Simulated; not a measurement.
# S_Si in Si (Fd-3m), charge +1

Wanted: the geometry of S_Si at charge +1 in Si (Fd-3m), and the states that it brings. We take a cell of 216 host atoms with 1 Si taken out and 1 S put in.

Method: plane-wave PAW DFT, PBEsol and HSE06; relaxation and single points of a defect supercell at fixed charge in a uniform background.

This is a report of a sequence of runs, with most program output left out.

In doubt: a hybrid run on one k-point (steps 4, 5), which bears on gaps, levels and energies.

## 1. Set-up

The cell holds 216 atoms: 215 Si and 1 S. Its edges and angles: a = 16.322 Å, b = 16.322 Å, c = 16.322 Å, α = 90.0°, β = 90.0°, γ = 90.0°. It derives from Si (space group Fd-3m). Nearest the centre at fractional (0.500, 0.500, 0.500): S112 at 0.00 Å, Si105 at 2.36 Å, Si107 at 2.36 Å, Si106 at 2.36 Å, Si108 at 2.36 Å, Si205 at 3.85 Å, Si190 at 3.85 Å, Si143 at 3.85 Å. The cell carries charge +1.

Known beforehand: the electronic dielectric constant, 13.31, and the static one, 13.31, computed on the host (DFPT, PBEsol).

The cell's shortest repeat is 16.3 Å.

Spin is on, and the cell's moment is fixed at 1 μB.

## 2. Relaxing the atoms, PBEsol

Random displacements of about 0.05 Å break the site symmetry at the start, so that the relaxation can reach a distorted minimum if there is one. Forces are taken at one point at (¼, ¼, ¼). The cell holds 1 electron fewer than the neutral one, with a uniform background that keeps it neutral on the whole. The electron count is odd, so at least one spin is unpaired; this run locks the moment at 1 μB.

Input file qp1_M1.relax/input.yaml:

```yaml
crystal:
  lattice:
    - [5.44063899, 0.0, 0.0]
    - [0.0, 5.44063899, 0.0]
    - [0.0, 0.0, 5.44063899]
  atoms:
    - { symbol: Si, position: [0.25, 0.25, 0.75] }
    - { symbol: Si, position: [0.25, 0.75, 0.25] }
    - { symbol: Si, position: [0.75, 0.25, 0.25] }
    - { symbol: Si, position: [0.75, 0.75, 0.75] }
    - { symbol: Si, position: [0.0, 0.0, 0.5] }
    - { symbol: Si, position: [0.0, 0.5, 0.0] }
    - { symbol: Si, position: [0.5, 0.0, 0.0] }
    - { symbol: Si, position: [0.5, 0.5, 0.5] }
  supercell: [3, 3, 3]
  defects: [{ substitution: { at: 111, symbol: S } }]
total_charge: 1
basis:
  ecutwfc: 420
  xc_grid: 2
hamiltonian:
  xc: pbesol
kpoints:
  mp_grid: { grid: [1, 1, 1], shift: [0.25, 0.25, 0.25] }
magnetization:
  spin_polarized: true
  initial_magnetization: 1
  spin_locking: { lock_magnetization: hard }
scf:
  occupations: { method: fixed }
  max_iter: 60
output:
  forces: true
  charged_corrections:
    epsilon: 13.31
    static_epsilon: 13.31
    defect_position: [0.5, 0.5, 0.5]
relax:
  f_tol: 0.02
  max_steps: 60
  random_displacement: { amplitude: 0.05, seed: 12 }
checkpoint:
  write: "../qp1_M1.relax.run"
  compress: false
  write_wavefunctions: true
  write_every: 100000
```

The run is started by

```sh
$ dft run input.yaml --threads 10 --pin off --max-ram 65945MiB --backend cuda --events-out ev --progress --plain --runs-dir out
```

Wall time 28 s (1 × NVIDIA H100 80GB HBM3 with 10 threads of AMD EPYC 7R13 (Zen 3), shared host); peak memory 5.9 GiB; 70 s of CPU time.

The steps of the relaxation:

```
step  energy less that of the first step (eV)  largest force component (eV/Å)
   1                                   0.0000                          1.3289
   2                                  -3.2978                          0.3836
   3                                  -3.5539                          0.1262
   4                                  -3.5615                          0.0369
   5                                  -3.5625                          0.0180
```

The atoms that moved most (Å, from the sites as typed, ahead of the random displacement, the mean shift of all atoms taken out):

```
 atom      dx      dy      dz  length
Si105  -0.047  -0.049   0.065   0.094
Si106  -0.043   0.062  -0.046   0.088
Si107   0.060  -0.042  -0.044   0.085
Si108   0.036   0.035   0.034   0.061
Si205  -0.002  -0.002  -0.032   0.032
Si190  -0.003  -0.032  -0.003   0.032
Si143  -0.031  -0.003  -0.003   0.032
Si135   0.026   0.008  -0.005   0.028
```

The largest force component ends at 0.0180 eV/Å, within the tolerance of 0.02 eV/Å. The energy fell by 3.56 eV, counted from the randomly displaced start.

Neighbours of S112 at the end:

```
 atom  distance (Å)
Si108         2.408
Si107         2.441
Si106         2.445
Si105         2.454
Si190         3.836
Si205         3.836
Si143         3.837
Si111         3.851
Si110         3.853
Si181         3.853
Si182         3.853
Si133         3.854
Si135         3.855
Si109         3.855
Si118         3.858
Si119         3.858
```

## 3. Single point

The relaxed structure is kept and the sampling changed to a 2×2×2 shifted mesh. This run also reports how far each state near the gap is spread, and the spin density at the nuclei.

The sampling is now a 2×2×2 shifted mesh.

Input file qp1_M1.semi/input.yaml:

```yaml
crystal:
  checkpoint: "../qp1_M1.relax.run"
  host: checkpoint
total_charge: 1
basis:
  ecutwfc: 420
  xc_grid: 2
hamiltonian:
  xc: pbesol
kpoints:
  mp_grid: { grid: [2, 2, 2], shift: [0.5, 0.5, 0.5] }
magnetization:
  spin_polarized: true
  initial_magnetization: 1
  spin_locking: { lock_magnetization: hard }
scf:
  occupations: { method: fixed }
  max_iter: 60
output:
  forces: true
  charged_corrections:
    epsilon: 13.31
    static_epsilon: 13.31
    defect_position: [0.5, 0.5, 0.5]
  eigenvalues: true
  eigenstates: { localisation: true }
  populations: true
  efg: {}
  write_density: true
  write_potential: true
  volumetric_format: npy
checkpoint:
  read: "../qp1_M1.relax.run"
  write: "../qp1_M1.semi.run"
  compress: false
  write_wavefunctions: false
  write_every: 100000
```

The job ended after 77 s (1 × NVIDIA H100 80GB HBM3 with 10 threads; peak memory 13 GiB; 9.6 min of CPU time).

Under PBEsol at a 2×2×2 shifted mesh the largest force component on this structure is 0.09 eV/Å.

From eigenstates.tsv, first k-point; energies on the run's zero. The participation number counts the atoms that a state is spread over, of 216; bands count from 0.

```
spin  band  energy (eV)  occupation  participation  largest share on  share
down   426        5.532        1.00          162.4               Si9   0.01
down   427        5.747        1.00          182.5             Si151   0.01
down   428        5.747        1.00          182.6              Si24   0.01
down   429        5.780        1.00          184.4              Si44   0.01
down   430        5.968        1.00          207.1              Si79   0.01
down   431        5.968        1.00          207.2              Si13   0.01
down   432        6.536        0.00           36.3             Si105   0.08
down   433        6.793        0.00          199.3             Si105   0.01
down   434        6.794        0.00          200.5              S112   0.01
down   435        6.856        0.00          184.2             Si108   0.02
down   436        6.910        0.00          206.3             Si105   0.01
  up   427        5.744        1.00          182.1             Si151   0.01
  up   428        5.744        1.00          182.1              Si24   0.01
  up   429        5.779        1.00          184.4              Si44   0.01
  up   430        5.966        1.00          206.7              Si79   0.01
  up   431        5.966        1.00          206.8              Si13   0.01
  up   432        6.442        1.00           30.7             Si105   0.09
  up   433        6.783        0.00          189.3              S112   0.02
  up   434        6.784        0.00          191.3              S112   0.02
  up   435        6.841        0.00          176.6             Si108   0.03
  up   436        6.899        0.00          200.6             Si105   0.02
  up   437        6.900        0.00          201.4             Si107   0.01
```

Under PBEsol at the first k-point of a 2×2×2 shifted mesh, the highest filled state is spin up, spread over 31 of 216 atoms, and the lowest empty one, 0.09 eV above it, is spin down, spread over 36 of 216 atoms.

Valence electrons by atom (Löwdin), nearest atoms first, with the excess over far atoms of the same element, which can also hold differences between inequivalent host sites (the log counts sites from 0):

```
 atom  distance from the centre (Å)  electrons  excess
 S112                          0.01      6.029       -
Si108                          2.41      3.854  -0.106
Si107                          2.44      3.859  -0.101
Si106                          2.45      3.860  -0.100
Si105                          2.45      3.861  -0.099
Si190                          3.84      3.963   0.003
Si143                          3.84      3.963   0.003
Si205                          3.84      3.963   0.003
```

The largest moments in the atoms' spheres: Si105 0.04, Si106 0.04, Si107 0.04, S112 0.04, Si108 0.03, Si96 0.00 μB.

Isotropic hyperfine couplings from the contact spin densities (Fermi contact term with core polarisation, no dipolar part), the largest:

```
 atom  isotope  distance from the centre (Å)  contact spin density (e/Å³)  A (MHz)
 S112      33S                          0.01                         5.26    267.6
Si105     29Si                          2.45                        0.206    -27.1
Si106     29Si                          2.45                        0.198    -26.1
Si107     29Si                          2.44                        0.194    -25.5
Si108     29Si                          2.41                        0.138    -18.2
 Si96     29Si                          7.69                       0.0891    -11.7
 Si48     29Si                          7.69                       0.0889    -11.7
Si128     29Si                          7.69                       0.0872    -11.5
 Si64     29Si                          7.69                       0.0872    -11.5
 Si16     29Si                          7.69                       0.0864    -11.4
```

Spin density in the ac plane at fractional y = 0.500, through the centre, with atoms of Si and S within 0.45 Å of it.

Ten even steps from '0' (-0.05 × 1e-2 e/Å³) to '9' (1.73 × 1e-2 e/Å³), each cell a mean:
```
00000000000000000000000000000000000000000000
00000000000000000000000000000000000000000000
00000000000000000000000000000000000000000000
00000000000000000000000000000000000000000000
00000000000000000000000000000000000000000000
00000000000010000000000000000000000000000000
00000000000111100000000000000011100000000000
00000000000111000000000000000001100000000000
00000000000000000011111111000000000000000000
00000000000000001232211122210000000000000000
00000000000000011221012101221000000000000000
00000000000000011100698820111000000000000000
00000000000000011100598610121000000000000000
00000000000000001221001012321000000000000000
00000000000000000122111122210000000000000000
00000000000000000001111110000000000000000000
00000000000111000000000000000011110000000000
00000000000111100000000000000011110000000000
00000000000000000000000000000000000000000000
00000000000000000000000000000000000000000000
00000000000000000000000000000000000000000000
00000000000000000000000000000000000000000000
00000000000000000000000000000000000000000000
00000000000000000000000000000000000000000000
```
Columns run along a (16.3 Å), rows up along c (16.3 Å). Atoms in or near the plane, at fractional coordinates: Si at (0.00, 0.00), Si at (0.17, 0.17), Si at (0.00, 0.33), Si at (0.17, 0.50), Si at (0.00, 0.67), Si at (0.17, 0.83), Si at (0.33, 0.00), Si at (0.50, 0.17), Si at (0.33, 0.33), S at (0.50, 0.50), Si at (0.33, 0.67), Si at (0.50, 0.83), Si at (0.67, 0.00), Si at (0.83, 0.17) and more.

Valence density in the ac plane at fractional y = 0.500, through the centre, with atoms of Si and S within 0.45 Å of it. It is the smooth field of the valence electrons, not physical close to the nuclei.

Ten even steps from '0' (0.26 × 1e-1 e/Å³) to '9' (9.99 × 1e-1 e/Å³), each cell a mean:
```
23320000000133223210000001233223210000001232
22211100011112222111100011122222111000011122
00011232322100000012233321100000112233221100
00012321232100000012311232000000013311331000
00012332232100000012322332000000013322321000
00111222221110001111222221110001111222211110
33211000001122332211000001123332110000001223
12320000000133113310000001232123210000001231
23320000000133223210000001233223210000001232
22211100011112222110000001122222111000011122
00011232322100000011356521000000112233221100
00012321232100000014985962000000013311331000
00012332232100000013798952000000013322321000
00111222221110000011233311100000111222211110
33211000001122232210000001123222210000001223
12320000000133113310000001232123210000001232
23320000000133223210000001233223210000001232
22211100011112222111100011122222111000011122
00011233322100000012232221100000112233221100
00012321232100000012321232000000013311331000
00012332232100000012322332000000013322321000
00111222221110000111222221110001111222211110
23211000001122332211000001123232210000001223
12320000000133113310000001232123210000001231
```
Columns run along a (16.3 Å), rows up along c (16.3 Å). Atoms in or near the plane, at fractional coordinates: Si at (0.00, 0.00), Si at (0.17, 0.17), Si at (0.00, 0.33), Si at (0.17, 0.50), Si at (0.00, 0.67), Si at (0.17, 0.83), Si at (0.33, 0.00), Si at (0.50, 0.17), Si at (0.33, 0.33), S at (0.50, 0.50), Si at (0.33, 0.67), Si at (0.50, 0.83), Si at (0.67, 0.00), Si at (0.83, 0.17) and more.

Electrostatic potential energy in the ac plane at fractional y = 0.500, through the centre, with atoms of Si and S within 0.45 Å of it. With pseudopotentials it is smooth inside the atoms' cores, unlike the true potential.

Ten even steps from '0' (-50 eV) to '9' (10 eV), each cell a mean:
```
13799999999984115899999999973126899999999852
88999999999999889999999999998889999999999998
99999877789999999999876799999999999877899999
99999610058999999998400269999999997300389999
99999731268999999998521379999999998411589999
99999988899999999999988899999999999988999999
78999999999998778999999999987778999999999987
02699999999972003899999999861005899999999840
13799999999984115899999999973126899999999852
88999999999999889999999999998889999999999998
99999876789999999999877799999999999877899999
99998610158999999998533369999999997300379999
99999731268999999998633479999999998411489999
99999988899999999999988899999999999988999999
78999999999998778999999999987778999999999987
02699999999973003799999999961005899999999840
13799999999984115899999999973126899999999852
88999999999999889999999999998889999999999998
99999876789999999999877899999999999877899999
99999610058999999998400269999999997200389999
99999731268999999998521379999999998411589999
99999988899999999999988899999999999988999999
78999999999998778999999999987678999999999987
02699999999973003899999999961005899999999840
```
Columns run along a (16.3 Å; values clipped at the 3rd and 97th percentile), rows up along c (16.3 Å). Atoms in or near the plane, at fractional coordinates: Si at (0.00, 0.00), Si at (0.17, 0.17), Si at (0.00, 0.33), Si at (0.17, 0.50), Si at (0.00, 0.67), Si at (0.17, 0.83), Si at (0.33, 0.00), Si at (0.50, 0.17), Si at (0.33, 0.33), S at (0.50, 0.50), Si at (0.33, 0.67), Si at (0.50, 0.83), Si at (0.67, 0.00), Si at (0.83, 0.17) and more.

## 4. Relaxation, HSE06

A change of functional changes the forces, most of all where a carrier localises, so the structure is relaxed again under HSE06.

The sampling is now the zone centre alone.

Input file qp1_M1.hrelax/input.yaml:

```yaml
crystal:
  checkpoint: "../qp1_M1.relax.run"
  host: checkpoint
total_charge: 1
basis:
  ecutwfc: 420
  xc_grid: 2
hamiltonian:
  xc: hse06
kpoints:
  mp_grid: { grid: [1, 1, 1] }
magnetization:
  spin_polarized: true
  initial_magnetization: 1
  spin_locking: { lock_magnetization: hard }
scf:
  occupations: { method: fixed }
  max_iter: 60
output:
  forces: true
  charged_corrections:
    epsilon: 13.31
    static_epsilon: 13.31
    defect_position: [0.5, 0.5, 0.5]
relax:
  f_tol: 0.02
  max_steps: 40
  escape_saddle: false
checkpoint:
  read: "../qp1_M1.relax.run"
  write: "../qp1_M1.hrelax.run"
  compress: false
  write_wavefunctions: true
  write_every: 100000
```

Elapsed: 2.8 min, on 1 × NVIDIA H100 80GB HBM3 with 10 threads; peak memory 6 GiB.

The steps of the relaxation:

```
step  energy less that of the first step (eV)  largest force component (eV/Å)
   1                                   0.0000                          0.0665
   2                                  -0.0044                          0.0399
   3                                  -0.0050                          0.0372
   4                                  -0.0020                          0.0442
   5                                  -0.0054                          0.0070
```

Relaxation step 4 was tried and not accepted.

The atoms that moved most (Å):

```
 atom      dx      dy      dz  length
Si108   0.013   0.014   0.015   0.024
Si105  -0.003  -0.002  -0.012   0.012
Si107  -0.008  -0.007  -0.006   0.012
Si106  -0.006  -0.009  -0.005   0.012
Si143   0.006   0.006   0.005   0.010
Si190   0.005   0.006   0.005   0.010
Si205   0.004   0.005   0.007   0.009
 S112  -0.004  -0.004  -0.002   0.006
```

The largest force component ends at 0.0070 eV/Å, within the tolerance of 0.02 eV/Å. The energy fell by 0.01 eV.

Neighbours of S112 at the end:

```
 atom  distance (Å)
Si108         2.438
Si107         2.444
Si106         2.445
Si105         2.446
Si190         3.848
Si143         3.848
Si205         3.848
Si111         3.851
Si110         3.851
Si181         3.851
Si182         3.852
Si133         3.852
Si135         3.852
Si109         3.852
Si118         3.852
Si119         3.852
```

## 5. Levels and charges at this geometry

This run also reports how far each state near the gap is spread, and the spin density at the nuclei.

Input file qp1_M1.hyb/input.yaml:

```yaml
crystal:
  checkpoint: "../qp1_M1.hrelax.run"
  host: checkpoint
total_charge: 1
basis:
  ecutwfc: 420
  xc_grid: 2
hamiltonian:
  xc: hse06
kpoints:
  mp_grid: { grid: [1, 1, 1] }
magnetization:
  spin_polarized: true
  initial_magnetization: 1
  spin_locking: { lock_magnetization: hard }
scf:
  occupations: { method: fixed }
  max_iter: 60
output:
  forces: true
  charged_corrections:
    epsilon: 13.31
    static_epsilon: 13.31
    defect_position: [0.5, 0.5, 0.5]
  eigenvalues: true
  eigenstates: { localisation: true }
  populations: true
  efg: {}
  write_density: true
  write_potential: true
  volumetric_format: npy
checkpoint:
  read: "../qp1_M1.hrelax.run"
  write: "../qp1_M1.hyb.run"
  compress: false
  write_wavefunctions: false
  write_every: 100000
```

Wall time 73 s (1 × NVIDIA H100 80GB HBM3 with 10 threads); peak memory 5.3 GiB; 6.2 min of CPU time.

Under HSE06 at the zone centre alone, the highest filled state is spin up, spread over 27 of 216 atoms, and the lowest empty one, 0.32 eV above it, is spin down, spread over 40 of 216 atoms.

The largest moments in the atoms' spheres: Si105 0.04, Si106 0.04, Si107 0.04, Si108 0.04, S112 0.03, Si90 0.00 μB.

[end of part 1 of 2]

[Logs are printed without paths, hosts, clocks, repeated set-up lines and the standing remarks that a program may print on its own settings, such as how far it seeks lower states.]

[Hosts, paths, dates, database ids (printed as entryN), source tags and the programs' standing remarks are cut or masked in the printed files.]

[A defect's name tells the site on which it was built; relaxed atoms can leave that site.]

[For some hosts the program warned that the k-mesh of the response run may be too coarse for force constants and the static dielectric constant; such warnings are not shown here.]
